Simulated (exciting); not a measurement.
Two BSE runs for the Rb L₃ edge of RbCl, space group Pm-3m. Run A: exciting, all-electron LAPW+lo, LDA, exchange and screened direct term (singlet BSE), 4×4×4 shifted k points, 25 conduction bands, |G+q| up to 3 bohr⁻¹ (2 in the exchange term), full RPA screening with nempty = 48, Lorentzian half width 0.64 eV. Run B has a fault in its input.

Energy from the Kohn–Sham onset, core level to the lowest empty state found on the meshes used; one zero for both, scaled to A's maximum:

| E (eV) | A | B |
| --- | --- | --- |
| -8.0 | 0.01 | 0.00 |
| -7.5 | 0.02 | 0.00 |
| -7.0 | 0.02 | 0.00 |
| -6.5 | 0.02 | 0.00 |
| -6.0 | 0.03 | 0.00 |
| -5.5 | 0.03 | 0.00 |
| -5.0 | 0.04 | 0.00 |
| -4.5 | 0.05 | 0.00 |
| -4.0 | 0.07 | 0.01 |
| -3.5 | 0.10 | 0.01 |
| -3.0 | 0.15 | 0.01 |
| -2.5 | 0.26 | 0.02 |
| -2.0 | 0.51 | 0.03 |
| -1.5 | 0.73 | 0.05 |
| -1.0 | 0.79 | 0.10 |
| -0.5 | 1.00 | 0.13 |
| 0.0 | 0.68 | 0.10 |
| 0.5 | 0.40 | 0.11 |
| 1.0 | 0.32 | 0.10 |
| 1.5 | 0.29 | 0.07 |
| 2.0 | 0.26 | 0.05 |
| 2.5 | 0.24 | 0.03 |
| 3.0 | 0.23 | 0.02 |
| 3.5 | 0.24 | 0.01 |
| 4.0 | 0.24 | 0.01 |
| 4.5 | 0.23 | 0.01 |
| 5.0 | 0.24 | 0.01 |
| 5.5 | 0.29 | 0.00 |
| 6.0 | 0.35 | 0.00 |
| 6.5 | 0.30 | 0.00 |
| 7.0 | 0.25 | 0.00 |
| 7.5 | 0.22 | 0.00 |
| 8.0 | 0.20 | 0.00 |
| 8.5 | 0.18 | 0.00 |
| 9.0 | 0.16 | 0.00 |
| 9.5 | 0.16 | 0.00 |
| 10.0 | 0.16 | 0.00 |
| 10.5 | 0.15 | 0.00 |
| 11.0 | 0.15 | 0.00 |
| 11.5 | 0.17 | 0.00 |
| 12.0 | 0.18 | 0.00 |
| 12.5 | 0.19 | 0.00 |
| 13.0 | 0.21 | 0.00 |
| 13.5 | 0.21 | 0.00 |
| 14.0 | 0.20 | 0.00 |
| 14.5 | 0.19 | 0.00 |
| 15.0 | 0.18 | 0.00 |
| 15.5 | 0.17 | 0.00 |
| 16.0 | 0.18 | 0.00 |
| 16.5 | 0.17 | 0.00 |
| 17.0 | 0.16 | 0.00 |
| 17.5 | 0.14 | 0.00 |
| 18.0 | 0.15 | 0.00 |
| 18.5 | 0.16 | 0.00 |
| 19.0 | 0.16 | 0.00 |
| 19.5 | 0.14 | 0.00 |
| 20.0 | 0.12 | 0.00 |
| 20.5 | 0.11 | 0.00 |

What most likely went wrong in run B?

Far too few conduction bands in the BSE (conduction bands from 25 to 2). Against run A the r.m.s. difference is 91 %. The highest maximum lies at -0.6 eV (0.13), against -0.5 eV (1.00). The first bright state moves from -1.66 to -0.98 eV. Transitions to the missing bands are absent and can't mix into the lines that are left. Other settings could leave a like mark; this is the change that was made.

Wall times in the study that this comes from, which may hold more runs than are used here (exciting, LDA, LAPW, RbCl, 2 atoms, k-mesh 4×4×4), all on 2 MPI ranks of Arm Neoverse V2, shared host:

| run | empty bands | runs | wall time |
| --- | --- | --- | --- |
| SCF | – | 2 | 12 s each |
| core-level BSE | 25 | 1 | 20 min |
| core-level BSE, from stored matrix elements (altered settings) | 2 | 1 | 3.1 min |

Each time is that of one step. Some steps read the files of earlier runs, which need not all be listed here.

[Hosts, paths, dates, database ids (printed as entryN), source tags and the programs' standing remarks are cut or masked in the printed files.]
